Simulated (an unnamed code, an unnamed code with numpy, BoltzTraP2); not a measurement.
# Band extrema and thermoelectric coefficients of NaGdS2, part 3 of 3

Aim: where do the bands of NaGdS2 have their extrema, how heavy are electrons and holes, and what Seebeck coefficient follows?

unnamed code; DFT PBEsol+U, scalar-relativistic, plane waves, PAW.

So far, gap on the ground-state mesh (eV): step 2 (a first look on a coarse mesh) 1.84; step 3 (the cell as tabulated) 1.90.

**6. Boltzmann transport at constant relaxation time**

The bands are interpolated by star functions and summed on a fine mesh. With rigid bands and one relaxation time τ, the Seebeck coefficient is free of τ and the conductivities scale with it.

This step: DFT PBEsol+U, scalar-relativistic, plane waves, PAW (unnamed code with numpy post-processing).

This step gave:

| Item | Value |
| --- | --- |
| hole density-of-states mass at 300 K | 1.29 m_e, all valleys |
| electron density-of-states mass at 300 K | 0.858 m_e, all valleys; rough where light |
| gap used | 1.873 eV |

Rigid bands, constant relaxation time; rows that the mesh does not resolve are left out; y agrees with x. Transport, by row, the first 40 of 48 rows:

```csv
T (K),"doping (cm^-3, + holes)",mu - E_VBM (eV),S x (uV/K),S z (uV/K),sigma/tau x (1/(Ω m s)),sigma/tau z (1/(Ω m s)),kappa_e/tau x (W/(m K s)),kappa_e/tau z (W/(m K s)),S² sigma/tau x (W/(m K² s)),S² sigma/tau z (W/(m K² s)),"R_H, B along z (cm³/C)",Lorenz number (1e-8 V²/K²),conductivity mass (m_e),minority/majority carriers,mean S with tau ~ 1/DOS (uV/K)
300,-1.00e21,2.243,-31.1,-20.6,5.03e19,2.48e19,3.69e14,1.76e14,4.87e10,1.06e10,-0.00429,2.43,0.674,7.80e-40,-5.2
300,-3.00e20,2.05,-60.4,-54.3,1.67e19,1.01e19,1.15e14,6.79e13,6.08e10,2.97e10,-0.015,2.3,0.584,4.50e-36,-34.2
300,-1.00e20,1.956,-111,-106.7,5.82e18,3.73e18,3.72e13,2.31e13,7.16e10,4.25e10,-0.046,2.12,0.55,5.20e-34,-75
300,-3.00e19,1.897,-191.8,-188.4,1.79e18,1.17e18,1.06e13,6.68e12,6.58e10,4.16e10,-0.154,1.95,0.534,1.70e-32,-147.9
300,-1.00e19,1.86,-278.6,-275.7,6.01e17,3.95e17,3.43e12,2.18e12,4.67e10,3.01e10,-0.463,1.88,0.529,2.10e-31,-231
300,-3.00e18,1.825,-379.5,-376.7,1.81e17,1.19e17,1.02e12,6.46e11,2.61e10,1.69e10,-1.54,1.86,0.527,2.60e-30,-330.2
300,-1.00e18,1.796,-473.3,-470.6,6.04e16,3.98e16,3.38e11,2.15e11,1.35e10,8.81e9,-4.63,1.85,0.526,2.50e-29,-423.6
300,-1.00e17,1.736,-671.4,-668.6,6.04e15,3.98e15,3.37e10,2.14e10,2.72e9,1.78e9,-46.3,1.84,0.526,2.50e-27,-621.4
300,1.00e17,0.1527,735.8,804.9,3.18e15,1.73e15,2.09e10,8.79e9,1.72e9,1.12e9,113,2.09,1.05,2.50e-27,645.9
300,1.00e18,0.093,537.9,606.4,3.17e16,1.74e16,2.09e11,8.79e10,9.16e9,6.38e9,11.3,2.09,1.05,2.50e-29,448.1
300,3.00e18,0.0643,444.4,511.8,9.44e16,5.23e16,6.24e11,2.64e11,1.86e10,1.37e10,3.76,2.09,1.05,2.70e-30,354.9
300,1.00e19,0.0321,344.5,407.9,3.09e17,1.77e17,2.05e12,8.81e11,3.66e10,2.94e10,1.14,2.09,1.06,2.40e-31,256.1
300,3.00e19,7.00e-4,259.8,312.6,8.82e17,5.50e17,5.95e12,2.67e12,5.95e10,5.37e10,0.383,2.1,1.1,2.30e-32,174.7
300,1.00e20,-0.0394,181.4,206.2,2.64e18,1.97e18,1.82e13,9.41e12,8.69e10,8.38e10,0.116,2.11,1.17,1.50e-33,110.6
300,3.00e20,-0.0898,124.3,112.2,7.24e18,6.00e18,4.95e13,3.27e13,1.12e11,7.54e10,0.0373,2.14,1.24,7.00e-35,79.5
300,1.00e21,-0.1889,66.5,55.1,2.51e19,1.63e19,1.75e14,1.19e14,1.11e11,4.93e10,0.0104,2.35,1.27,4.60e-37,30
600,-1.00e21,2.231,-65.6,-44.4,4.97e19,2.38e19,7.31e14,3.18e14,2.14e11,4.68e10,-0.00428,2.41,0.686,2.80e-20,-14.8
600,-3.00e20,2.036,-113.7,-100.6,1.63e19,9.52e18,2.14e14,1.12e14,2.11e11,9.63e10,-0.015,2.13,0.601,4.00e-18,-68.8
600,-1.00e20,1.929,-185.1,-174.8,5.65e18,3.48e18,6.83e13,3.78e13,1.93e11,1.06e11,-0.0455,1.97,0.572,9.40e-17,-135.5
600,-3.00e19,1.847,-278.9,-269.8,1.72e18,1.08e18,2.00e13,1.12e13,1.34e11,7.86e10,-0.153,1.88,0.561,1.50e-15,-226.2
600,-1.00e19,1.784,-370.6,-361.8,5.77e17,3.64e17,6.59e12,3.72e12,7.92e10,4.76e10,-0.459,1.86,0.557,1.50e-14,-316.7
600,-3.00e18,1.72,-473.2,-464.5,1.73e17,1.10e17,1.97e12,1.12e12,3.88e10,2.36e10,-1.53,1.85,0.556,1.80e-13,-418.9
600,-1.00e18,1.663,-567.6,-558.9,5.78e16,3.65e16,6.56e11,3.72e11,1.86e10,1.14e10,-4.59,1.84,0.556,1.60e-12,-513.1
600,-1.00e17,1.543,-765.9,-757.2,5.78e15,3.65e15,6.56e10,3.71e10,3.39e9,2.10e9,-45.9,1.84,0.556,1.60e-10,-711.3
600,1.00e17,0.378,871,871,2.58e15,1.80e15,3.36e10,1.75e10,1.96e9,1.36e9,111,2.03,1.21,1.60e-10,782.9
600,1.00e18,0.2589,672.7,672.5,2.58e16,1.80e16,3.36e11,1.75e11,1.17e10,8.14e9,11.1,2.03,1.21,1.60e-12,584.7
600,3.00e18,0.2019,578.3,577.9,7.74e16,5.40e16,1.01e12,5.26e11,2.59e10,1.80e10,3.71,2.03,1.22,1.80e-13,490.4
600,1.00e19,0.1391,475.3,474.2,2.57e17,1.80e17,3.35e12,1.76e12,5.81e10,4.05e10,1.11,2.03,1.22,1.60e-14,388.1
600,3.00e19,0.0806,382.8,379.7,7.66e17,5.40e17,9.99e12,5.32e12,1.12e11,7.79e10,0.37,2.03,1.22,1.70e-15,297.4
600,1.00e20,0.0126,285.6,276.8,2.51e18,1.80e18,3.27e13,1.81e13,2.05e11,1.38e11,0.11,2.04,1.24,1.40e-16,205.7
600,3.00e20,-0.0596,204.4,186.7,7.35e18,5.25e18,9.58e13,5.71e13,3.07e11,1.83e11,0.0358,2.08,1.27,1.10e-17,134.3
600,1.00e21,-0.1695,127.5,108.4,2.41e19,1.54e19,3.23e14,1.91e14,3.92e11,1.82e11,0.0102,2.19,1.33,4.10e-19,61.3
900,-1.00e21,2.211,-99.1,-69.5,4.89e19,2.24e19,1.05e15,4.19e14,4.80e11,1.08e11,-0.00426,2.33,0.703,1.40e-13,-32.2
900,-3.00e20,2.01,-159.8,-138,1.59e19,8.75e18,3.12e14,1.41e14,4.06e11,1.67e11,-0.0148,2.1,0.626,6.20e-12,-99.1
900,-1.00e20,1.885,-238.7,-220.1,5.46e18,3.17e18,1.01e14,4.78e13,3.11e11,1.54e11,-0.045,1.97,0.6,9.30e-11,-177.7
900,-3.00e19,1.776,-336.4,-319,1.66e18,9.81e17,2.99e13,1.44e13,1.87e11,9.98e10,-0.151,1.92,0.591,1.30e-9,-274.5
900,-1.00e19,1.687,-429.2,-412.2,5.54e17,3.30e17,9.93e12,4.78e12,1.02e11,5.60e10,-0.453,1.9,0.588,1.20e-8,-367
900,-3.00e18,1.592,-532.3,-515.4,1.66e17,9.93e16,2.97e12,1.43e12,4.72e10,2.64e10,-1.51,1.9,0.587,1.40e-7,-470
900,-1.00e18,1.506,-626.8,-609.9,5.55e16,3.31e16,9.90e11,4.78e11,2.18e10,1.23e10,-4.53,1.9,0.586,1.20e-6,-564.5
900,-1.00e17,1.327,-825,-808.1,5.55e15,3.31e15,1.01e11,4.89e10,3.78e9,2.16e9,-45.3,1.93,0.586,1.20e-4,-762.8
```

Mean of the diagonal. Table of Seebeck coefficient by p-type doping:

```csv
p-type doping (cm^-3),300 K (μV/K),600 K (μV/K),900 K (μV/K)
1.0e17,759,871,935
1.0e18,561,673,738
3.0e18,467,578,643
1.0e19,366,475,540
3.0e19,277,382,446
1.0e20,190,283,344
3.0e20,120,198,255
1.0e21,62.7,121,168
```

The density of states has structure finer than the step of the table below, so its rows give means over 0.2 eV, whole bins alone (the curve runs from -1.5 to 3.36 eV). Peaks (eV: height): -1.28: 5.36, -0.78: 5.85, 3.06: 2.57.

Density of states against energy, zero at the valence-band maximum; means over each step:

energy (eV), density of states (states/eV/cell) and a bar:
```
     -1.4       4.30 ########################
     -1.2       4.12 #######################
     -1.0       4.13 #######################
     -0.8       5.29 ##############################
     -0.6       3.82 ######################
     -0.4       2.47 ##############
     -0.2       0.93 #####
      0.0       0.14 #
      0.2       0.00 
      0.4       0.00 
      0.6       0.00 
      0.8       0.00 
      1.0       0.00 
      1.2       0.00 
      1.4       0.00 
      1.6       0.00 
      1.8       0.01 
      2.0       0.19 #
      2.2       0.39 ##
      2.4       0.83 #####
      2.6       1.15 #######
      2.8       1.50 #########
      3.0       2.07 ############
      3.2       2.00 ###########
```

Settings: bands on 18×18×18 points, 3243 star functions (5 a point), sums on 120×120×120; no shift of the gap.

**7. BoltzTraP2**

BoltzTraP2 reads the same dense bands, as an independent check.

This step: DFT PBEsol+U, scalar-relativistic, plane waves, PAW; rigid bands, constant relaxation time (BoltzTraP2 26.3.1).

Command:

```console
> btp2 -vv -n 2 interpolate -m 5 -e -0.1 -E 0.1 boltztrap.boltztrap
> btp2 -vv -n 2 integrate interpolation.bt2 250:800:250
```

Numbers of over 12 decimals in the logs are rounded to 6 here.

What it wrote:

```text
[... loader messages cut ...]
INFO    │ successfully loaded a VASP calculation
INFO    │ Fermi energy: 0.272281
INFO    │ Number of independent second-order linear response tensors: 2
INFO    │ Nvalence (before BANDANA) = 39.0
INFO    │ BANDANA output
INFO    │ 19 0.152986 0.178095 True
INFO    │ 20 0.171038 0.234212 True
INFO    │ 21 0.184730 0.237863 True
INFO    │ 22 0.190504 0.237863 True
INFO    │ 23 0.306700 0.368592 True
INFO    │ 24 0.350039 0.417105 True
INFO    │ 25 0.359806 0.420949 True
INFO    │ 41 0.143358 0.176045 True
INFO    │ 42 0.157866 0.182196 True
INFO    │ 43 0.173564 0.225298 True
INFO    │ 44 0.186084 0.230174 True
INFO    │ 45 0.192754 0.230174 True
INFO    │ 46 0.322663 0.379341 True
INFO    │ 47 0.362745 0.394522 True
INFO    │ Nvalence (after BANDANA chops off low and high lying bands) = 9.0
INFO    │ there are 580 irreducible k points in the input
INFO    │ 2900 irreducible k points have been requested
INFO    │ 12 unique rotations
INFO    │ 34800 total k points in the sphere
INFO    │ 3055 irreducible k points have been generated
INFO    │ the interpolation took 0.711 s
INFO    │ about to save the results to <dir>
INFO    │ saving the results took 0.171 s
$ btp2 -vv -n 2 integrate interpolation.bt2 250:800:250
```

Wall time 6.3 s (2 threads of AMD EPYC 9R45, shared host); peak memory 2 GiB.

Resolved: 1.6 or more steps of the interpolation mesh to the thermal or Fermi wavevector, and some 400 points in the thermal shell; interpolated between the rows of .condtens and .halltens to the stated doping; y agrees with x. Transport, by row:

```csv
T (K),"doping (cm^-3, + holes)",mu - E_VBM (eV),S x (uV/K),S z (uV/K),sigma/tau x (1/(Ω m s)),sigma/tau z (1/(Ω m s)),kappa_e/tau x (W/(m K s)),kappa_e/tau z (W/(m K s)),"R_H xyz, B along z (cm³/C)",resolved by the mesh
250,-1.00e21,2.244,-24.5,-17.4,5.09e19,2.49e19,3.03e14,1.48e14,-0.00425,yes
250,-3.00e20,2.051,-50.7,-46.5,1.68e19,1.01e19,9.68e13,5.86e13,-0.015,yes
250,-1.00e20,1.958,-96.2,-91.6,5.83e18,3.77e18,3.16e13,1.99e13,-0.046,yes
250,-3.00e19,1.902,-169.8,-167.7,1.79e18,1.18e18,9.01e12,5.84e12,-0.155,no
250,-1.00e19,1.869,-254.1,-250.3,6.07e17,4.03e17,2.91e12,1.92e12,-0.463,yes
250,-1.00e18,1.815,-447.2,-442.7,6.13e16,4.11e16,2.85e11,1.89e11,-4.6,yes
250,1.00e18,0.0694,500.7,592.1,3.44e16,1.60e16,1.84e11,7.57e10,10.8,yes
250,1.00e19,0.0179,309,393.9,3.32e17,1.65e17,1.81e12,7.56e11,1.1,yes
250,3.00e19,-0.0094,227.3,298.9,9.32e17,5.28e17,5.24e12,2.28e12,0.377,yes
250,1.00e20,-0.0455,157,191.8,2.68e18,1.99e18,1.57e13,8.05e12,0.117,yes
250,3.00e20,-0.0926,107.6,96.9,7.20e18,6.19e18,4.16e13,2.84e13,0.0374,yes
250,1.00e21,-0.1904,55.5,44.9,2.52e19,1.62e19,1.48e14,1.01e14,0.0104,yes
500,-1.00e21,2.236,-54.3,-36.2,5.00e19,2.41e19,6.13e14,2.76e14,-0.00429,yes
500,-3.00e20,2.042,-96.8,-86.5,1.65e19,9.73e18,1.81e14,9.94e13,-0.015,yes
500,-1.00e20,1.94,-163.5,-155.4,5.70e18,3.56e18,5.79e13,3.36e13,-0.0457,yes
500,-3.00e19,1.866,-254.6,-247.6,1.74e18,1.11e18,1.68e13,9.94e12,-0.153,yes
500,-1.00e19,1.812,-345.2,-338.3,5.84e17,3.74e17,5.55e12,3.30e12,-0.461,yes
500,-1.00e18,1.71,-541.7,-534.9,5.85e16,3.77e16,5.51e11,3.29e11,-4.61,yes
500,1.00e18,0.2003,639.4,652.4,2.67e16,1.84e16,2.91e11,1.46e11,11.3,yes
500,1.00e19,0.1002,442.7,453.9,2.66e17,1.84e17,2.91e12,1.47e12,1.13,yes
500,3.00e19,0.0509,351.4,359.1,7.87e17,5.56e17,8.62e12,4.46e12,0.375,yes
500,1.00e20,-0.0074,257.3,255.5,2.55e18,1.87e18,2.79e13,1.54e13,0.111,yes
500,3.00e20,-0.0721,180.6,164.8,7.38e18,5.48e18,8.05e13,4.99e13,0.0362,yes
500,1.00e21,-0.1774,108.2,91.9,2.45e19,1.58e19,2.77e14,1.74e14,0.0103,yes
750,-1.00e21,2.222,-82.9,-57,4.93e19,2.31e19,8.98e14,3.74e14,-0.00427,yes
750,-3.00e20,2.024,-137.5,-120.2,1.61e19,9.15e18,2.63e14,1.28e14,-0.0149,yes
750,-1.00e20,1.909,-213.3,-199.1,5.55e18,3.33e18,8.45e13,4.33e13,-0.0453,yes
750,-3.00e19,1.814,-309.4,-296.4,1.69e18,1.03e18,2.49e13,1.30e13,-0.152,yes
750,-1.00e19,1.738,-401.8,-389.1,5.65e17,3.47e17,8.23e12,4.32e12,-0.456,yes
750,-1.00e18,1.587,-599.1,-586.5,5.66e16,3.48e16,8.18e11,4.31e11,-4.57,yes
750,1.00e18,0.3522,712.3,700,2.49e16,1.71e16,3.97e11,2.07e11,10.8,yes
750,1.00e19,0.2027,514.6,501.7,2.49e17,1.71e17,3.99e12,2.08e12,1.08,yes
750,3.00e19,0.1303,421.1,407.4,7.44e17,5.11e17,1.19e13,6.27e12,0.36,yes
750,1.00e20,0.0477,321.4,304.8,2.46e18,1.69e18,3.94e13,2.11e13,0.107,yes
750,3.00e20,-0.0364,235.8,214.7,7.25e18,4.93e18,1.17e14,6.46e13,0.0352,yes
750,1.00e21,-0.1544,153.4,130.3,2.35e19,1.47e19,3.86e14,2.09e14,0.0101,yes
```

**8. Transport again, with the gap or the interpolation changed**

Another number of star functions tests whether the interpolation has settled.

This step: DFT PBEsol+U, scalar-relativistic, plane waves, PAW (unnamed code with numpy post-processing).

This step gave:

```
electron density-of-states mass at 300 K : 0.859 m_e, all valleys; rough where light
```

Mean of the diagonal. Table of Seebeck coefficient by n-type doping:

```csv
n-type doping (cm^-3),300 K (μV/K),600 K (μV/K),900 K (μV/K)
1.0e17,-670,-763,-819
1.0e18,-472,-565,-621
3.0e18,-379,-470,-527
1.0e19,-278,-368,-424
3.0e19,-191,-276,-330
1.0e20,-110,-182,-232
3.0e20,-58.3,-109,-152
1.0e21,-27.6,-58.6,-89.2
```

Mean of the diagonal. The Seebeck coefficient by p-type doping:

```csv
p-type doping (cm^-3),300 K (μV/K),600 K (μV/K),900 K (μV/K)
1.0e17,760,871,935
1.0e18,561,672,737
3.0e18,468,578,643
1.0e19,366,475,539
3.0e19,278,382,445
1.0e20,190,282,344
3.0e20,120,198,255
1.0e21,63,121,168
```

Settings: bands on 18×18×18 points, 673 star functions (1 a point), sums on 70×70×70; no shift of the gap.

For p-type 1e18 cm⁻³ at 900 K the Seebeck coefficient goes from 738 to 737 µV/K.

**9. Outcome**

* gap: 1.873 eV, indirect
* valence-band maximum: Γ
* conduction-band minimum: F
* electron masses (mₑ): 0.294, 0.465, 1.84
* electron valleys: 3
* hole masses along [100], from the top branch down (mₑ): 0.795, 0.22
* hole masses along [001], from the top branch down (mₑ): 3.13, 3.13, 0.268
* Seebeck coefficient at 300 K, n-type 1e19 cm⁻³ (x, y, z): -279, -279, -276 µV/K
* Seebeck coefficient at 300 K, p-type 1e19 cm⁻³ (x, y, z): 344, 344, 408 µV/K

**Reading.** NaGdS2 has an indirect gap of 1.87 eV at this level, from Γ to F, with conductivity masses of 0.49 mₑ (from the curvature) for electrons and 1.1 mₑ (thermal average) for holes. The conduction valley is strongly anisotropic: its heaviest mass is 6.3 times its lightest. At 1e20 cm⁻³ and 300 K the power factor over τ is larger for holes, by a factor of 1.4; equal relaxation times are assumed, which favours heavy bands. Between 1e17 and 1e18 cm⁻³ the Seebeck coefficient of holes falls by 198 µV/K, the (k/e) ln 10 = 198 µV/K a decade of a non-degenerate gas. Semilocal functionals usually give gaps that are too small, and light masses that are too light along with them. Spin–orbit coupling is left out, which can shift and split bands of the heavier elements. The magnetic state is the one reached from the typed moments and may not be the lowest. The cell carries a net moment that comes from the starting order; the ground state may order otherwise, with other bands. With a net moment the two band edges can belong to opposite spins, so this gap need not be an optical one.

[Launcher and loader lines and one remark on files are left out of these logs.]

[Logs are printed without paths, hosts, clocks, repeated set-up lines and the standing remarks that a program may print on its own settings, such as how far it seeks lower states.]

[Hosts, paths, dates, database ids (printed as entryN), source tags and the programs' standing remarks are cut or masked in the printed files.]
